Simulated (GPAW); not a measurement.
# Core-hole calculation of the Li K edge in LiAg (Pm-3m), part 2 of 2

Aim: the near-edge shape at the Li K edge of LiAg (Pm-3m), and what the core hole does to it.

GPAW 26.7.0; X-ray absorption from dipole matrix elements to empty bands, plane-wave PAW LDA.

So far. Step 2 (The field without a hole): The mesh shows no gap, so the system is treated as a metal and the core electron is put at the Fermi level (neutral cell). Step 3 (Spectrum without a core hole, Li atom 2): Main maxima below 24 eV (height): 0.8 eV (0.61), 2.2 eV (0.56), 4.0 eV (0.41), 7.4 eV (1.45), 11.0 eV (1.90) and 14.2 eV (1.38). A K edge sees empty p states on the absorber.

### 5. Spectrum with XCH, Li atom 2

The holes are 7.1 Å apart. In GPAW the data set carries the hole's charge, so charge=0 means a charged cell and charge=-1 a neutral one. The excited electron is kept in the cell, where it fills the lowest empty states and screens the hole. After the field has converged, empty bands are computed with the density fixed and the dipole matrix elements are summed.

xas.py

```python
import numpy as np
from ase import Atoms
from ase.parallel import parprint, paropen
from gpaw import GPAW, PW, FermiDirac, Mixer, MixerDif, setup_paths
from gpaw.test import gen
setup_paths.insert(0, '.')
gen('Li', name='fch1s', xcname='LDA', corehole=(1, 0, 1), write_xml=True)
from gpaw.mpi import world
world.barrier()

atoms = Atoms('Ag9Li9',
    cell=[[0, -6.336, 3.168],
     [3.168, 0, 6.336],
     [-6.336, 3.168, 0]],
    scaled_positions=[[0.72222222, 0.38888889, 0.94444444],
     [0.83333333, 0.83333333, 0.16666667],
     [0.05555556, 0.72222222, 0.61111111],
     [0.27777778, 0.61111111, 0.05555556],
     [0.94444444, 0.27777778, 0.38888889],
     [0.5, 0.5, 0.5],
     [0.16666667, 0.16666667, 0.83333333],
     [0.38888889, 0.05555556, 0.27777778],
     [0.61111111, 0.94444444, 0.72222222],
     [0, 0, 0],
     [0.11111111, 0.44444444, 0.22222222],
     [0.33333333, 0.33333333, 0.66666667],
     [0.55555556, 0.22222222, 0.11111111],
     [0.22222222, 0.88888889, 0.44444444],
     [0.77777778, 0.11111111, 0.55555556],
     [0.44444444, 0.77777778, 0.88888889],
     [0.66666667, 0.66666667, 0.33333333],
     [0.88888889, 0.55555556, 0.77777778]],
    pbc=True)
atoms.calc = calc = GPAW(legacy_gpaw=True, mode=PW(500), xc='LDA', setups={9: 'fch1s'},
    kpts={'size': (4, 4, 4), 'gamma': True}, occupations=FermiDirac(0.1),
    charge=-1, mixer=Mixer(0.1, 5, 50), maxiter=150,
    convergence={'density': 0.0001}, txt='scf.txt')
energy = atoms.get_potential_energy() + calc.get_reference_energy()
ef = calc.get_fermi_level()
out = dict(energy=energy, fermi=ef, forces=atoms.get_forces().tolist())
parprint(f'all-electron energy {energy:.4f} eV, Fermi level {ef:.4f} eV')
ev = np.array([[calc.get_eigenvalues(k, s) for k in range(len(calc.get_ibz_k_points()))] for s in range(calc.get_number_of_spins())])
out['homo'], out['lumo'], out['counts'] = ev[ev < ef].max(), ev[ev > ef].min(), sorted(set((ev < ef).sum((0, 2)).tolist()))
out['filled'] = (ev[:, 0] < ef).sum(1).tolist()

from ase.units import Ha
from gpaw.xas import dipole_matrix_elements
nb = int(calc.get_number_of_electrons() / 2) + 173
top, nb = nb, nb + 8 + nb // 12
nscf = calc.fixed_density(kpts={'size': (5, 5, 5), 'gamma': True}, nbands=nb,
    convergence={'bands': top, 'eigenstates': 1e-5}, maxiter=60, txt='nscf.txt')
cell = atoms.cell.array
ops = [cell.T @ U.T @ np.linalg.inv(cell.T) for U in nscf.wfs.kd.symmetry.op_scc]
E = np.arange(-6, 34, 0.1)
fwhm = np.interp(E, [4, 25], [0.9, 3.5])
Y, X, zero, highest = 0, 0, 1e9, 1e9
for spin in range(nscf.get_number_of_spins()):
    wfs = nscf.wfs
    A = dipole_matrix_elements(wfs.setups[9])
    eps = np.zeros((wfs.kd.nibzkpts, nb))
    d = np.zeros((3, A.shape[1], wfs.kd.nibzkpts, nb), complex)
    for kpt in wfs.kpt_u:
        if kpt.s == spin and 9 in kpt.P_ani:
            eps[kpt.k] = kpt.eps_n * Ha
            d[:, :, kpt.k] = (kpt.weight * wfs.nspins / 2) ** 0.5 * np.inner(A, kpt.P_ani[9])
    world.sum(eps)
    world.sum(d)
    T = np.einsum('amkn,bmkn->abkn', d, d.conj()).real
    T = sum(np.einsum('ai,ijkn,bj->abkn', R, T, R) for R in ops) / len(ops)
    empty = eps > ef
    zero, highest = min(zero, eps[empty].min()), min(highest, eps[:, top - 1].min())
    lines = [(eps, T, empty)] if spin == 0 else lines + [(eps, T, empty)]
for eps, T, empty in lines:
    f = np.einsum('aakn->akn', T).reshape(3, -1)
    x = eps.ravel() - zero
    w = np.interp(x, E, fwhm) / 2.35482
    g = np.exp(-0.5 * ((E[:, None] - x) / w) ** 2) / (w * (2 * np.pi) ** 0.5)
    Y = Y + (f * empty.ravel()) @ g.T
    X = X + (f * ~empty.ravel()) @ g.T
out.update(E=E.round(2).tolist(), xas=Y.tolist(), xes=X.tolist(), zero=zero, valid=highest - zero, nk=len(eps), nb=nb)
for i in range(0, len(E), 10):
    parprint(f'{E[i]:7.2f}', *(f'{v:10.3e}' for v in Y[:, i]))
import json
with paropen('out.json', 'w') as f:
    json.dump(out, f)
```

On the command line:

```sh
$ OMP_NUM_THREADS=1 mpirun -n 4 gpaw python xas.py
```

Numbers of over 12 decimals in the logs are rounded to 6 here.

What it wrote:

```text
Input parameters:
  charge: -1
  convergence: {density: 0.0001}
  kpts: {gamma: True,
         size: (4, 4, 4)}
  maxiter: 150
  mixer: {backend: pulay,
          beta: 0.1,
          method: separate,
          nmaxold: 5,
          weight: 50}
  mode: {ecut: 500.0,
         name: pw}
  occupations: {fixmagmom: False,
                name: fermi-dirac,
                width: 0.1}
  setups: {9: fch1s}

Initialize ...

[... PAW data sets ...]

Reference energy: -1301909.880846  # eV

Spin-paired calculation

[... convergence settings ...]
Symmetries present (total): 6
  [... symmetry matrices ...]

64 k-points: 4 x 4 x 4 Monkhorst-Pack grid + [1/8,1/8,1/8]
14 k-points in the irreducible part of the Brillouin zone
       k-points in crystal coordinates                weights
   0:     0.00000000    0.00000000    0.00000000          1/64
   1:     0.25000000    0.00000000    0.00000000          6/64
   2:     0.25000000    0.00000000    0.25000000          6/64
   3:     0.25000000    0.25000000   -0.25000000          2/64
   4:     0.25000000    0.25000000    0.00000000          6/64
   5:     0.25000000    0.25000000    0.25000000          6/64
   6:     0.50000000    0.00000000    0.00000000          3/64
   7:     0.50000000    0.00000000    0.25000000          6/64
   8:     0.50000000    0.25000000   -0.25000000          6/64
   9:     0.50000000    0.25000000    0.00000000          6/64
          ...
  13:     0.50000000    0.50000000    0.50000000          1/64

Wave functions: Plane wave expansion
  Cutoff energy: 500.000 eV
  Number of coefficients (min, max): 7248, 7322
  Pulay-stress correction: 0.000000 eV/Ang^3 (de/decut=0.000000)
  Using FFTW library
  Wavefunction extrapolation:
    Improved wavefunction reuse through dual PAW basis

Occupation numbers: Fermi-Dirac:
  width: 0.1000  # eV

Eigensolver
   Davidson(niter=2)

Densities:
  Coarse grid: 40*40*40 grid
  Fine grid: 80*80*80 grid
  Total Charge: 0.000000

Density mixing:
  Method: separate
  Backend: pulay
  Linear mixing parameter: 0.1
  old densities: 5
  Width of damping distribution: 1.1
  Damping of long wavelength oscillations: 50

[... Hamiltonian set-up ...]
Number of atoms: 18
Number of atomic orbitals: 144
Number of bands in calculation: 102
Number of valence electrons: 163
Bands to converge: occupied

... initialized

Initializing position-dependent things.

Density initialized from atomic densities
Creating initial wave functions:
  102 bands from LCAO basis set

                Ag
              Li     LAg
            Li    ALi

         Ag      Ag     Ag
              LAg    Li
           ALi     Li
                 Ag

                     Li

Atomic positions and initial magnetic moments

Positions:
   0 Ag    -4.752000   -1.584000    4.752000    ( 0.0000,  0.0000,  0.0000)
   1 Ag     1.584000   -4.752000    7.920000    ( 0.0000,  0.0000,  0.0000)
   2 Ag    -1.584000    1.584000    4.752000    ( 0.0000,  0.0000,  0.0000)
   3 Ag     1.584000   -1.584000    4.752000    ( 0.0000,  0.0000,  0.0000)
   4 Ag    -1.584000   -4.752000    4.752000    ( 0.0000,  0.0000,  0.0000)
   5 Ag    -1.584000   -1.584000    4.752000    ( 0.0000,  0.0000,  0.0000)
   6 Ag    -4.752000    1.584000    1.584000    ( 0.0000,  0.0000,  0.0000)
[...]
15 Li    -3.168000    0.000000    6.336000    ( 0.0000,  0.0000,  0.0000)
  16 Li     0.000000   -3.168000    6.336000    ( 0.0000,  0.0000,  0.0000)
  17 Li    -3.168000   -3.168000    6.336000    ( 0.0000,  0.0000,  0.0000)

Unit cell:
           periodic     x           y           z      points  spacing
  1. axis:    yes    0.000000   -6.336000    3.168000    40     0.1555
  2. axis:    yes    3.168000    0.000000    6.336000    40     0.1555
  3. axis:    yes   -6.336000    3.168000    0.000000    40     0.1555

  Lengths:   7.083863   7.083863   7.083863
  Angles:  113.578178 113.578178  66.421822

Effective grid spacing dv^(1/3) = 0.1647

iter:   1   -83.853024
iter:   2   -73.785971   -1.27  -1.17
iter:   3   -68.179438   -1.20  -1.33
iter:   4   -68.068535   -2.69  -1.76
iter:   5   -67.969979   -3.32  -1.85
iter:   6   -67.853616   -2.87  -1.99
iter:   7   -67.849498   -3.92  -2.87
iter:   8   -67.850544c  -4.31  -3.01
iter:   9   -67.848949c  -4.69  -3.13
iter:  10   -67.848922c  -6.03  -3.53
iter:  11   -67.848885c  -5.85  -3.65
iter:  12   -67.848837c  -6.90  -3.98
iter:  13   -67.848831c  -7.44c -4.22c

Converged after 13 iterations.

Dipole moment: (-0.000000, 0.000000, -0.000000) |e|*Ang

Energy contributions relative to reference atoms: (reference = -1301909.880846)

Kinetic:        -33.713291
Potential:      +16.543329
External:        +0.000000
XC:             -52.075398
Entropy (-ST):   -0.207805
Local:           +1.500431
SIC:             +0.000000
--------------------------
Free energy:    -67.952734
Extrapolated:   -67.848831

Showing only first 2 kpts
 Kpt  Band  Eigenvalues  Occupancy
  0    79      3.52727    1.99998
  0    80      3.62562    1.99995
  0    81      4.42147    1.86036
  0    82      4.64967    1.15252

  1    79      3.29684    2.00000
  1    80      3.72120    1.99986
  1    81      3.93463    1.99885
[...]
Fermi level: 4.68041

No gap
No difference between direct/indirect transitions

Forces in eV/Ang:
  0 Ag   -0.21036   -0.19880   -0.17730
  1 Ag    0.19509   -0.19509    0.19509
  2 Ag   -0.17730    0.21036    0.19880
  3 Ag    0.21036    0.19880    0.17730
  4 Ag    0.17730   -0.21036   -0.19880
  5 Ag    0.00000    0.00000   -0.00000
  6 Ag   -0.19509    0.19509   -0.19509
[...]
15 Li    0.01161    0.10168    0.00426
 16 Li    0.00679   -0.00679    0.00679
 17 Li   -0.00426    0.01161    0.10168
Scalar-relativistic atomic LDA calculation for Li (Lithium, Z=3)
Core hole in 1s state (1s occupation: 1.0)
300 radial gridpoints.
|------------------------------------------------|
|------------------------------------------------|
[... the atom generator's iteration count ...]

Energy contributions:
-------------------------
Kinetic:       +4.802428
XC:            -0.868730
Potential:     -8.792701
-------------------------
Total:         -4.859003

state      eigenvalue         ekin         rmax
-----------------------------------------------
1s^1.0 :    -3.111117     4.172383        0.342
2s^1.0 :    -0.451969     0.630045        2.146
2p^0.0 :    -0.373048     0.566752        1.896
-----------------------------------------------
(units: Bohr and Hartree)

Generating PAW setup
Kinetic energy of the core from tauc = 4.172937
Cutoffs:
rc(s)=2.000
rc(p)=2.000
rc(d)=2.000
rc(vbar)=1.800
rc(comp)=2.000
rc(nct)=2.000

Kinetic energy of the core states: 4.172383
Charge: 1.0
Core electrons: 1.0
Valence electrons: 1.0
Pseudo-core charge: 0.040575
Shape function alpha=2.500
Pseudo-electron charge 1.068451
state    eigenvalue         norm
--------------------------------
2s(1) :    -0.451969     1.027876
*s    :     0.548031
2p(0) :    -0.373048     0.945113
*p    :     0.626952
*d    :     0.000000
--------------------------------

Diagonalizing with gridspacing h=0.050

state   all-electron     PAW
-------------------------------
2s:      -0.451969    -0.451984
2p:      -0.373048    -0.373160
*d:                   -0.093511
*f:                   -0.020693
-------------------------------
all-electron energy -1301977.7297 eV, Fermi level 4.6804 eV
[...]
31.00  1.104e-03  1.104e-03  1.104e-03
  32.00  1.018e-03  1.018e-03  1.018e-03
  33.00  9.827e-04  9.827e-04  9.827e-04
```

Wall time 7.1 min (4 MPI ranks of Arm Neoverse V2, shared host); peak memory 0.79 GiB; 28 min of CPU time.

The Li K spectrum, Li atom 2, excited-electron core hole (neutral cell) (energy from the lowest empty level; intensity scaled to a mean of 1 over the first 20 eV):

| E (eV) | intensity |
| --- | --- |
| -2.0 | 0.00 |
| -1.5 | 0.00 |
| -1.0 | 0.00 |
| -0.5 | 0.09 |
| 0.0 | 0.46 |
| 0.5 | 0.79 |
| 1.0 | 0.77 |
| 1.5 | 0.70 |
| 2.0 | 0.69 |
| 2.5 | 0.64 |
| 3.0 | 0.58 |
| 3.5 | 0.54 |
| 4.0 | 0.73 |
| 4.5 | 1.08 |
| 5.0 | 1.41 |
| 5.5 | 1.98 |
| 6.0 | 2.35 |
| 6.5 | 2.16 |
| 7.0 | 1.80 |
| 7.5 | 1.53 |
| 8.0 | 1.37 |
| 8.5 | 1.30 |
| 9.0 | 1.33 |
| 9.5 | 1.45 |
| 10.0 | 1.54 |
| 10.5 | 1.45 |
| 11.0 | 1.17 |
| 11.5 | 0.89 |
| 12.0 | 0.77 |
| 12.5 | 0.79 |
| 13.0 | 0.84 |
| 13.5 | 0.87 |
| 14.0 | 0.85 |
| 14.5 | 0.80 |
| 15.0 | 0.75 |
| 15.5 | 0.71 |
| 16.0 | 0.67 |
| 16.5 | 0.63 |
| 17.0 | 0.59 |
| 17.5 | 0.57 |
| 18.0 | 0.57 |
| 18.5 | 0.56 |
| 19.0 | 0.56 |
| 19.5 | 0.56 |
| 20.0 | 0.57 |
| 20.5 | 0.58 |
| 21.0 | 0.61 |
| 21.5 | 0.63 |
| 22.0 | 0.66 |
| 22.5 | 0.69 |
| 23.0 | 0.72 |
| 23.5 | 0.74 |
| 24.0 | 0.76 |
| 24.5 | 0.77 |
| 25.0 | 0.77 |
| 25.5 | 0.76 |
| 26.0 | 0.74 |
| 26.5 | 0.71 |
| 27.0 | 0.66 |
| 27.5 | 0.62 |
| 28.0 | 0.58 |
| 28.5 | 0.54 |
| 29.0 | 0.51 |
| 29.5 | 0.48 |
| 30.0 | 0.45 |
| 30.5 | 0.42 |
| 31.0 | 0.40 |
| 31.5 | 0.38 |
| 32.0 | 0.37 |

Main maxima below 24 eV (height): 0.7 eV (0.81), 6.0 eV (2.35), 10.1 eV (1.54) and 13.5 eV (0.87). 

The total-energy difference is 56.48 eV. One term is added: -3.34 eV, since the hole is spin-paired here and a spin-polarised one costs that much less in the free atom (computed apart). The photon energy is then 53.14 eV. The tabulated edge of the element is 54.7 eV. The functional leaves an error in such absolute values: in the free atom LDA prices this hole 1.0 eV below PBE (computed apart), and PBE is itself good to a few eV.

### 6. Spectrum with FCH, Li atom 2

The holes are 7.1 Å apart. In GPAW the data set carries the hole's charge, so charge=0 means a charged cell and charge=-1 a neutral one. The excited electron is left out and a uniform background balances the charge. After the field has converged, empty bands are computed with the density fixed and the dipole matrix elements are summed.

Changed against the first core-hole run: core hole to FCH.

xas.py, as its differences from that of step 5:

```diff
@@ -35,3 +35,3 @@
     kpts={'size': (4, 4, 4), 'gamma': True}, occupations=FermiDirac(0.1),
-    charge=-1, mixer=Mixer(0.1, 5, 50), maxiter=150,
+    charge=0, mixer=Mixer(0.1, 5, 50), maxiter=150,
     convergence={'density': 0.0001}, txt='scf.txt')
```

What it wrote:

```text
Input parameters:
  convergence: {density: 0.0001}
  kpts: {gamma: True,
         size: (4, 4, 4)}
  maxiter: 150
  mixer: {backend: pulay,
          beta: 0.1,
          method: separate,
          nmaxold: 5,
          weight: 50}
  mode: {ecut: 500.0,
         name: pw}
  occupations: {fixmagmom: False,
                name: fermi-dirac,
                width: 0.1}
  setups: {9: fch1s}

Initialize ...

[...]
*p    :     0.626952
*d    :     0.000000
--------------------------------

Diagonalizing with gridspacing h=0.050

state   all-electron     PAW
-------------------------------
2s:      -0.451969    -0.451984
2p:      -0.373048    -0.373160
*d:                   -0.093511
*f:                   -0.020693
-------------------------------
all-electron energy -1301982.3681 eV, Fermi level 4.5769 eV
[...]
32.00  1.020e-03  1.020e-03  1.020e-03
  33.00  9.789e-04  9.789e-04  9.789e-04
[key lines of the parts left out:]
Converged after 13 iterations.
Dipole moment: (-0.000000, 0.000000, -0.000000) |e|*Ang
Free energy:    -72.582465
Fermi level: 4.57694
```

Run time: 7 min. Hardware: 4 MPI ranks; peak memory 0.79 GiB; 28 min of CPU time.

| E (eV) | first run | this run |
| --- | --- | --- |
| -2.0 | 0.00 | 0.00 |
| -1.0 | 0.00 | 0.01 |
| 0.0 | 0.46 | 0.56 |
| 1.0 | 0.77 | 0.81 |
| 2.0 | 0.69 | 0.70 |
| 3.0 | 0.58 | 0.60 |
| 4.0 | 0.73 | 0.65 |
| 5.0 | 1.41 | 1.31 |
| 6.0 | 2.35 | 2.30 |
| 7.0 | 1.80 | 1.89 |
| 8.0 | 1.37 | 1.40 |
| 9.0 | 1.33 | 1.29 |
| 10.0 | 1.54 | 1.50 |
| 11.0 | 1.17 | 1.25 |
| 12.0 | 0.77 | 0.79 |
| 13.0 | 0.84 | 0.81 |
| 14.0 | 0.85 | 0.85 |
| 15.0 | 0.75 | 0.76 |
| 16.0 | 0.67 | 0.67 |
| 17.0 | 0.59 | 0.60 |
| 18.0 | 0.57 | 0.56 |
| 19.0 | 0.56 | 0.56 |
| 20.0 | 0.57 | 0.56 |
| 21.0 | 0.61 | 0.59 |
| 22.0 | 0.66 | 0.65 |
| 23.0 | 0.72 | 0.70 |
| 24.0 | 0.76 | 0.74 |
| 25.0 | 0.77 | 0.77 |
| 26.0 | 0.74 | 0.74 |
| 27.0 | 0.66 | 0.67 |
| 28.0 | 0.58 | 0.58 |
| 29.0 | 0.51 | 0.51 |
| 30.0 | 0.45 | 0.45 |
| 31.0 | 0.40 | 0.40 |
| 32.0 | 0.37 | 0.37 |

Against the first run the r.m.s. difference is 5 %. The highest intensity below 16 eV goes from 6.0 eV (2.35) to 6.2 eV (2.34).

The photon energy of the zero moves by -0.05 eV.

### 7. Spectrum with XCH, Li atom 2

This attempt departs from the first core-hole run: limit of SCF steps to 8.

xas.py, as its differences from that of step 6:

```diff
@@ -35,3 +35,3 @@
     kpts={'size': (4, 4, 4), 'gamma': True}, occupations=FermiDirac(0.1),
-    charge=0, mixer=Mixer(0.1, 5, 50), maxiter=150,
+    charge=-1, mixer=Mixer(0.1, 5, 50), maxiter=8,
     convergence={'density': 0.0001}, txt='scf.txt')
@@ -49,3 +49,3 @@
 top, nb = nb, nb + 8 + nb // 12
-nscf = calc.fixed_density(kpts={'size': (5, 5, 5), 'gamma': True}, nbands=nb,
+nscf = calc.fixed_density(kpts={'size': (3, 3, 3), 'gamma': True}, nbands=nb,
     convergence={'bands': top, 'eigenstates': 1e-5}, maxiter=60, txt='nscf.txt')
```

What it wrote:

```text
Input parameters:
  charge: -1
  convergence: {density: 0.0001}
  kpts: {gamma: True,
         size: (4, 4, 4)}
  maxiter: 8
  mixer: {backend: pulay,
          beta: 0.1,
          method: separate,
          nmaxold: 5,
          weight: 50}
  mode: {ecut: 500.0,
         name: pw}
  occupations: {fixmagmom: False,
                name: fermi-dirac,
                width: 0.1}
  setups: {9: fch1s}

Initialize ...

[... PAW data sets ...]

Reference energy: -1301909.880846  # eV

Spin-paired calculation

[... convergence settings ...]
Symmetries present (total): 6
[...]
iter:   4   -68.068535   -2.69  -1.76
iter:   5   -67.969979   -3.32  -1.85
iter:   6   -67.853616   -2.87  -1.99
iter:   7   -67.849498   -3.92  -2.87
iter:   8   -67.850544c  -4.31  -3.01

Did not converge!

Here are some tips:

1) Make sure the geometry and spin-state is physically sound.
2) Use less aggressive density mixing.
3) Solve the eigenvalue problem more accurately at each scf-step.
4) Use a smoother distribution function for the occupation numbers.
5) Try adding more empty states.
6) Use enough k-points.
7) Don't let your structure optimization algorithm take too large steps.
8) Solve the Poisson equation more accurately.
9) Better initial guess for the wave functions.

See details here:
```

Elapsed: 63 s, on 4 MPI ranks; peak memory 0.41 GiB.

The step limit was set too low: the run stopped before it met its threshold, however near it may have come, and gives no result to build on.

### 8. With and without the hole

Both curves are counted from their own zero, so only the shift of weight within the empty states shows.

| E (eV) | no hole | XCH |
| --- | --- | --- |
| -2.0 | 0.00 | 0.00 |
| -1.0 | 0.00 | 0.00 |
| 0.0 | 0.31 | 0.46 |
| 1.0 | 0.57 | 0.77 |
| 2.0 | 0.53 | 0.69 |
| 3.0 | 0.28 | 0.58 |
| 4.0 | 0.41 | 0.73 |
| 5.0 | 0.38 | 1.41 |
| 6.0 | 0.74 | 2.35 |
| 7.0 | 1.39 | 1.80 |
| 8.0 | 1.35 | 1.37 |
| 9.0 | 1.09 | 1.33 |
| 10.0 | 1.41 | 1.54 |
| 11.0 | 1.90 | 1.17 |
| 12.0 | 1.51 | 0.77 |
| 13.0 | 1.30 | 0.84 |
| 14.0 | 1.38 | 0.85 |
| 15.0 | 1.33 | 0.75 |
| 16.0 | 1.21 | 0.67 |
| 17.0 | 1.00 | 0.59 |
| 18.0 | 0.84 | 0.57 |
| 19.0 | 0.78 | 0.56 |
| 20.0 | 0.72 | 0.57 |
| 21.0 | 0.68 | 0.61 |
| 22.0 | 0.69 | 0.66 |
| 23.0 | 0.72 | 0.72 |
| 24.0 | 0.76 | 0.76 |
| 25.0 | 0.83 | 0.77 |
| 26.0 | 0.89 | 0.74 |
| 27.0 | 0.88 | 0.66 |
| 28.0 | 0.81 | 0.58 |
| 29.0 | 0.73 | 0.51 |
| 30.0 | 0.66 | 0.45 |
| 31.0 | 0.58 | 0.40 |
| 32.0 | 0.51 | 0.37 |

With each curve scaled to its own mean, the area from −2 to 6 eV with the hole is 5.8 against 2.8, and the centre of weight from −1 to 20 eV moves by -2.1 eV: the hole pulls the absorber's empty states down.

### 9. Summary of results

```
absorber and edge                               : Li K, atom 2 of the ground-state input (counted from 1)
surroundings                                    : 8 Ag at 2.74 Å and 6 Li at 3.17 Å (cube and octahedron, as in bcc, site symmetry m-3m)
highest intensity below 16 eV                   : 6.0 eV above the zero, height 2.35
photon energy of the zero, with the added terms : 53.1 eV (raw 56.5 eV; LDA puts this hole about 1 eV below PBE, itself good to a few eV)
```

What this shows: The Li K edge of atom 2, with 8 Ag at 2.74 Å and 6 Li at 3.17 Å (cube and octahedron, as in bcc, site symmetry m-3m), has its highest intensity of the first 16 eV at 6.0 eV above the zero, near 59 eV in photon energy (LDA puts this hole about 1 eV below PBE, itself good to a few eV), 2.3 times the mean level of the first 20 eV (Gaussian full width 0.9 eV up to 4 eV, rising linearly to 3.5 eV at 25 eV). With each curve scaled to its own mean, the area from −2 to 6 eV with the hole is 5.8 against 2.8, and the centre of weight from −1 to 20 eV moves by -2.1 eV: the hole pulls the absorber's empty states down. Changing the core hole to FCH alters the shape by 5 % r.m.s., so the result is insensitive to this choice. Lifetime broadening is put in by hand, and intensities beyond about 20 eV depend on it and on the partial waves; weight that the partial waves miss at high energy is lost. The structure is a published determination, not relaxed.

[Banner, clock and machine lines of the logs are left out without a mark of their own.]

[Logs are printed without paths, hosts, clocks, repeated set-up lines and the standing remarks that a program may print on its own settings, such as how far it seeks lower states.]

[Hosts, paths, dates, database ids (printed as entryN), source tags and the programs' standing remarks are cut or masked in the printed files.]

[Lists of maxima count a maximum above −3 eV only where it reaches 4 % of the highest in the window and stands out from its surroundings by 2 % of it (1.5 % where it reaches 55 %); shoulders and weaker maxima are passed over, and of the rest the first, up to two pre-edge ones and the few strongest are named.]
